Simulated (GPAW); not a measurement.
## Collinear magnetic orders of LaCo2P2 with GPAW

Does LaCo2P2 prefer parallel or opposed moments, or none?

Program: GPAW 26.7.0. Level of theory: PBE; plane waves with GPAW's PAW setups, scalar-relativistic. Results are calculated unless marked as measured.

The experiments to compare with:

For LaCo2P2, tetragonal ThCr2Si2-type (polycrystalline, earlier study), “Co-existence of short- and long-range magnetic order in LaCo2P2” (2021, arxiv:2107.02560) quotes earlier work: moment (ordered moment per Co, perpendicular to [001]) 0.44 ± 0.03 μB [Literature value from an earlier neutron study; in-plane direction not resolved by powder …].

### 1. Starting point

Symmetry: I4/mmm, No. 139, tetragonal system. The conventional cell has a = 3.800 Å, b = 3.800 Å, c = 11.014 Å, α = 90.00°, β = 90.00°, γ = 90.00°. Nearest to La lie 8 P at 3.15 Å and 8 Co at 3.35 Å. Nearest to Co lie 4 P at 2.20 Å and 4 Co at 2.69 Å and 4 La at 3.35 Å. Nearest to P lie 4 Co at 2.20 Å and 4 La at 3.15 Å. Farther neighbours are not listed.

The cell comes from a database of computed structures and need not be the stable phase.

### 2. Run 1 (ferro ++)

Parallel moments need no larger cell; this start tests for a ferromagnetic state only.

The input, order1.py:

```python
import json
import numpy as np
from ase import Atoms
from ase.parallel import paropen, parprint
from gpaw import GPAW

atoms = Atoms(['La', 'Co', 'Co', 'P', 'P'],
    cell=[[-1.90018932, 1.90018932, 5.50705003],
         [1.90018932, -1.90018932, 5.50705003],
         [1.90018932, 1.90018932, -5.50705003]],
    scaled_positions=[[0.0, 0.0, 0.0],
         [0.75, 0.25, 0.5],
         [0.25, 0.75, 0.5],
         [0.35034909, 0.35034909, 0.0],
         [0.64965091, 0.64965091, 0.0]],
    pbc=True,
    magmoms=[0.0, 2.0, 2.0, 0.0, 0.0])
atoms.calc = GPAW(mode={'name': 'pw', 'ecut': 700},
    xc='PBE',
    kpts={'size': (12, 12, 12), 'gamma': True},
    occupations={'name': 'fermi-dirac', 'width': 0.05},
    convergence={'density': 1e-05, 'energy': 1e-05},
    maxiter=200,
    symmetry={'tolerance': 1e-4},
    txt='order1.txt')
e = atoms.get_potential_energy(force_consistent=True)
res = {'free_energy': e, 'energy_sigma0': atoms.get_potential_energy(), 'fermi_energy': atoms.calc.get_fermi_level()}
res['moments'] = atoms.get_magnetic_moments().tolist()
res['total'] = atoms.get_magnetic_moment()
parprint('site moments (muB):', np.round(res['moments'], 3))
parprint(f"total moment: {res['total']:.3f} muB")
parprint(f'free energy: {e:.6f} eV')
atoms.calc.write('order1.gpw')
with paropen('results.json', 'w') as f:
    json.dump(res, f)
```

Launch:

```sh
$ OMP_NUM_THREADS=1 mpirun -n 8 gpaw python order1.py > order1.log
```

Numbers of over 12 decimals in the logs are rounded to 6 here.

The log of the run:

```text
UserWarning: The angles between your unit-cell vectors are 143.9, 143.9 and 52.0 degrees.  Results may be wrong!  Please Niggli-reduce your unit-cell so that the angles are closer to 90 degrees:

  from ase.build import niggli_reduce
  niggli_reduce(atoms)

UserWarning: The angles between your unit-cell vectors are 143.9, 143.9 and 52.0 degrees.  Results may be wrong!  Please Niggli-reduce your unit-cell so that the angles are closer to 90 degrees:

  from ase.build import niggli_reduce
  niggli_reduce(atoms)

UserWarning: The angles between your unit-cell vectors are 143.9, 143.9 and 52.0 degrees.  Results may be wrong!  Please Niggli-reduce your unit-cell so that the angles are closer to 90 degrees:

  from ase.build import niggli_reduce
  niggli_reduce(atoms)

UserWarning: The angles between your unit-cell vectors are 143.9, 143.9 and 52.0 degrees.  Results may be wrong!  Please Niggli-reduce your unit-cell so that the angles are closer to 90 degrees:

  from ase.build import niggli_reduce
  niggli_reduce(atoms)

UserWarning: The angles between your unit-cell vectors are 143.9, 143.9 and 52.0 degrees.  Results may be wrong!  Please Niggli-reduce your unit-cell so that the angles are closer to 90 degrees:

  from ase.build import niggli_reduce
  niggli_reduce(atoms)

UserWarning: The angles between your unit-cell vectors are 143.9, 143.9 and 52.0 degrees.  Results may be wrong!  Please Niggli-reduce your unit-cell so that the angles are closer to 90 degrees:

  from ase.build import niggli_reduce
  niggli_reduce(atoms)

UserWarning: The angles between your unit-cell vectors are 143.9, 143.9 and 52.0 degrees.  Results may be wrong!  Please Niggli-reduce your unit-cell so that the angles are closer to 90 degrees:

  from ase.build import niggli_reduce
  niggli_reduce(atoms)

UserWarning: The angles between your unit-cell vectors are 143.9, 143.9 and 52.0 degrees.  Results may be wrong!  Please Niggli-reduce your unit-cell so that the angles are closer to 90 degrees:

  from ase.build import niggli_reduce
  niggli_reduce(atoms)

site moments (muB): [0.004 0.509 0.509 0.006 0.006]
total moment: 1.032 muB
free energy: -36.977248 eV

--- order1.txt ---
Input parameters:
  mode=PW(ecut=700),
  convergence={'density': 1e-05, 'energy': 1e-05},
  kpts=MonkhorstPack(size=(12, 12, 12), gamma=True),
  maxiter=200,
  occupations=Occupations(name='fermi-dirac', width=0.05),
  symmetry=Symmetry(tolerance=0.0001),
  xc=XC(name='PBE')

Diagonalizing LCAO Hamiltonian
Converting LCAO to pw mode

       P

       PCo

            Co

       La

Atoms  # Å, Bohr magnetons
|   | symbol |         x |        y |        z |    initial magnetic moments |
|---|--------|-----------|----------|----------|-----------------------------|
| 0 |     La |  0.000000 | 0.000000 | 0.000000 | ( 0.0000,  0.0000,  0.0000) |
| 1 |     Co |  0.000000 | 1.900189 | 2.753525 | ( 0.0000,  0.0000,  2.0000) |
| 2 |     Co |  1.900189 | 0.000000 | 2.753525 | ( 0.0000,  0.0000,  2.0000) |
| 3 |      P | -0.000000 | 0.000000 | 3.858780 | ( 0.0000,  0.0000,  0.0000) |
| 4 |      P | -0.000000 | 0.000000 | 7.155320 | ( 0.0000,  0.0000,  0.0000) |

Unit cell  # Å
| periodic |         x |         y |         z |  lengths |     angles |
|----------|-----------|-----------|-----------|----------|------------|
|      yes | -1.900189 |  1.900189 |  5.507050 | 6.127727 | 143.869857 |
|      yes |  1.900189 | -1.900189 |  5.507050 | 6.127727 | 143.869857 |
|      yes |  1.900189 |  1.900189 | -5.507050 | 6.127727 |  52.021947 |

Number of symmetries: 16

BZ-sampling:
  Number of BZ points: 1728
  Number of IBZ points: 163

  Monkhorst-Pack size: [12, 12, 12]
  Monkhorst-Pack shift: [0.041667, 0.041667, 0.041667]

K-points  # in reciprocal-cell coordinates
|     |                                coordinates |     weight |
|-----|--------------------------------------------|------------|
|   0 | ( -0.00000000,  -0.00000000,  -0.00000000) | 0.00057870 |
|   1 | (  0.08333333,  -0.08333333,  -0.00000000) | 0.00231481 |
|   2 | (  0.08333333,  -0.08333333,   0.08333333) | 0.00231481 |
|   3 | (  0.08333333,  -0.00000000,  -0.00000000) | 0.00462963 |
|   4 | (  0.08333333,   0.08333333,  -0.08333333) | 0.00115741 |
|   5 | (  0.16666667,  -0.16666667,  -0.00000000) | 0.00231481 |
|   6 | (  0.16666667,  -0.16666667,   0.08333333) | 0.00462963 |
|   7 | (  0.16666667,  -0.16666667,   0.16666667) | 0.00231481 |
|   8 | (  0.16666667,  -0.08333333,  -0.00000000) | 0.00925926 |
|   9 | (  0.16666667,  -0.08333333,   0.08333333) | 0.00462963 |
| ... |                                            |            |
| 162 | (  0.50000000,   0.50000000,   0.50000000) | 0.00057870 |

Plane wave coefficients: 3368
Cutoff: 700.0 eV

Spin-components: 2 (collinear spins)
Bands:           30
Projectors:      30
Spin-degeneracy: 1
Datatype:        complex128

Parallelization:
  kpt:    8
  domain: 1
  band:   1

Density:
  Valence electrons: 39.0
  Components: 2
  Grid points: [40 40 40]
  Charge: 0.0  # |e|

Potential:
  Grid points: [40 40 40]

species:
  La:
    name:    Lanthanum
    Z:       57.0
    valence: 11
    core:    46
    charge:  0.0  # [|e|]
    compensation charges:
      type: gauss
      rc: 0.35  # [Å]
      lmax: 2
    cutoffs:
      filter: 1.17  # [Å]
      core: 2.19  # [Å]
    projectors
    | kind |    occ | energy [eV] | rcut [Å] |
    |------|--------|-------------|----------|
    |   5s |  2.000 |     -38.923 |    1.164 |
    |   6s |  2.000 |      -3.679 |    1.164 |
    |   5p |  6.000 |     -22.400 |    1.164 |
    |   6p |  0.000 |      -1.352 |    1.164 |
    |   5d |  1.000 |      -3.090 |    1.164 |
    |   4f |  0.000 |      -4.340 |    1.164 |
    |    d |        |      24.122 |    1.164 |
    |    f |        |      22.872 |    1.164 |

    Using partial waves for La as LCAO basis

  Co:
    name:    Cobalt
    Z:       27.0
    valence: 9
    core:    18
    charge:  0.0  # [|e|]
    compensation charges:
      type: gauss
      rc: 0.32  # [Å]
      lmax: 2
    cutoffs:
      filter: 1.87  # [Å]
      core: 2.55  # [Å]
    projectors
    | kind |    occ | energy [eV] | rcut [Å] |
    |------|--------|-------------|----------|
    |   4s |  2.000 |      -5.469 |    1.005 |
    |   4p |  0.000 |      -1.277 |    1.058 |
    |   3d |  7.000 |      -8.205 |    1.005 |
    |    s |        |      21.742 |    1.005 |
    |    p |        |      25.934 |    1.058 |
    |    d |        |      19.007 |    1.005 |

    Using partial waves for Co as LCAO basis

  P:
    name:    Phosphorus
    Z:       15.0
    valence: 5
    core:    10
    charge:  0.0  # [|e|]
    compensation charges:
      type: gauss
      rc: 0.30  # [Å]
      lmax: 2
    cutoffs:
      filter: 1.69  # [Å]
      core: 1.81  # [Å]
    projectors
    | kind |    occ | energy [eV] | rcut [Å] |
    |------|--------|-------------|----------|
    |   3s |  2.000 |     -13.968 |    0.953 |
    |   3p |  3.000 |      -5.506 |    0.953 |
    |    s |        |      13.244 |    0.953 |
    |    p |        |      21.705 |    0.953 |
    |    d |        |       0.000 |    0.953 |

    Using partial waves for P as LCAO basis

Reference energy: -325524.369850  # eV

eigensolver:
  PPCG
  Converge bands: occupied
  niter=2

density mixing:
  MSR1-Mixer
  Pratt-step length: 0.05
  Maximum mixing coefficient: 0.75
  Old densities: 10
  SVD Regularization: 0.005
  Good broyden scale: 1.0
  Trust region scale: 1.0
  Backstep threshold: 4.0
  History deletion threshold: 6.0
  Fourier metric: weight=20.0, sigma=0.015

occupation numbers:
  Fermi-Dirac:
    width: 0.0500  # eV

poisson solver:
  ecut: 5600.0  # eV

xc functional:
  name: PBE with 2 nearest neighbor stencil

convergence criteria:
- Maximum integral of absolute [dens]ity change: 1e-05 electrons / valence electron
- Maximum [total energy] change in last 3 cyles: 1e-05 eV / valence electron
- Maximum integral of absolute [eigenst]ate change: 4e-08 eV^2 / valence electron
maximum number of iterations: 200

SCF iterations
|iter     |      energy | eigst |  dens |  magmom |
|---------|-------------|-------|-------|---------|
|iter:   1|       0s |  -37.351118 | +0.68 |       |  +4.0126|
|iter:   2|      15s |  -36.800914 | -0.79 | -0.86 |  +3.9138|
|iter:   3|      31s |  -36.549056 | -1.05 | -0.97 |  +3.4944|
|iter:   4|      46s |  -36.769800 | -1.76 | -1.16 |  +2.7143|
|iter:   5|      62s |  -36.916125 | -1.59 | -1.36 |  +1.8742|
|iter:   6|      77s |  -36.956705 | -1.95 | -1.67 |  +1.1056|
|iter:   7|      92s |  -36.962539 | -3.04 | -1.96 |  +1.1103|
|iter:   8|     107s |  -36.963717 | -3.22 | -2.29 |  +1.0138|
|iter:   9|     123s |  -36.963857 | -4.07 | -2.68 |  +1.0204|
|iter:  10|     138s |  -36.963934c| -5.00 | -3.06 |  +1.0313|
|iter:  11|     153s |  -36.963939c| -5.66 | -3.66 |  +1.0323|
|iter:  12|     169s |  -36.963938c| -6.32 | -4.10 |  +1.0321|
|iter:  13|     183s |  -36.963938c| -7.37 | -4.68 |  +1.0321|
|iter:  14|     190s |  -36.963938c| -7.90c| -5.09c|  +1.0320|

Converged in 14 steps
Energy contributions relative to reference atoms: (reference = -325524.369850)

Energy contributions:
  Kinetic:          51.957955
  Coulomb:         -42.530451
  Zero:             -0.717268
  External:          0.000000
  Xc:              -45.660864
  Entropy:          -0.026619
  Spinorbit:         0.000000
  ----------------------------
  Free energy:     -36.977248
  Extrapolated:    -36.963938

dipole moment: (-22.389493, -22.389493, -5.476518)  # |e|*Ang

Total magnetic moment: (0.000000, 0.000000, 1.032010)

Local magnetic moments
|        x |        y |        z |
|----------|----------|----------|
| 0.000000 | 0.000000 | 0.003702 |  # La   0
| 0.000000 | 0.000000 | 0.509090 |  # Co   1
| 0.000000 | 0.000000 | 0.509090 |  # Co   2
| 0.000000 | 0.000000 | 0.005861 |  # P    3
| 0.000000 | 0.000000 | 0.005861 |  # P    4

Fermi level: 11.098
Eigenvalues  # (at kpt = [-0.000, -0.000, -0.000])
| band index |      eig [eV] | occ [0-1] |      eig [eV] | occ [0-1] |
|------------|---------------|-----------|---------------|-----------|
|          0 |       -21.384 |     1.000 |       -21.380 |     1.000 |
|        ... |               |           |               |           |
|         12 |         7.341 |     1.000 |         8.120 |     1.000 |
|         13 |         9.215 |     1.000 |         9.664 |     1.000 |
|         14 |         9.348 |     1.000 |         9.747 |     1.000 |
|         15 |         9.790 |     1.000 |        10.014 |     1.000 |
|         16 |         9.994 |     1.000 |        10.302 |     1.000 |
|         17 |         9.994 |     1.000 |        10.302 |     1.000 |
|         18 |        10.277 |     1.000 |        10.442 |     1.000 |
|         19 |        10.379 |     1.000 |        11.341 |     0.008 |
|         20 |        12.612 |     0.000 |        12.725 |     0.000 |
|         21 |        12.612 |     0.000 |        12.725 |     0.000 |
|         22 |        13.051 |     0.000 |        13.146 |     0.000 |
|         23 |        13.198 |     0.000 |        13.203 |     0.000 |
|         24 |        13.499 |     0.000 |        13.506 |     0.000 |
|         25 |        13.625 |     0.000 |        13.638 |     0.000 |
|         26 |        13.625 |     0.000 |        13.638 |     0.000 |
|        ... |               |           |               |           |
|         29 |        14.891 |     0.000 |        15.005 |     0.000 |

No gap
No difference between direct/indirect transitions
```

Run time: 3.7 min. Hardware: 8 MPI ranks of Arm Neoverse V1, shared host; peak memory 3.5 GiB; 29 min of CPU time.

The program warns that the cell vectors are strongly skewed. A reduced cell would be the safer input.

Spin moment in the augmentation sphere by atom:

| atom | spin moment in the augmentation sphere (μB) |
| --- | --- |
| La1 | 0.004 |
| Co2 | 0.509 |
| Co3 | 0.509 |
| P4 | 0.006 |
| P5 | 0.006 |

Numbers from this step:

```yaml
magnetization: 1.032 μB
final_state: ferromagnetic
```

After 14 cycles the largest moment stands at 0.509 μB.

[end of part 1 of 2]

[Logs and program files are shortened in this print: banners, set-up blocks, solver, clock and traceback lines can be left out without a mark of their own.]

[Logs are printed without paths, hosts, clocks, repeated set-up lines and the standing remarks that a program may print on its own settings, such as how far it seeks lower states.]

[Hosts, paths, dates, database ids (printed as entryN), source tags and the programs' standing remarks are cut or masked in the printed files.]

[Where a cell is said to come from a database of computed structures, the database is the Materials Project.]
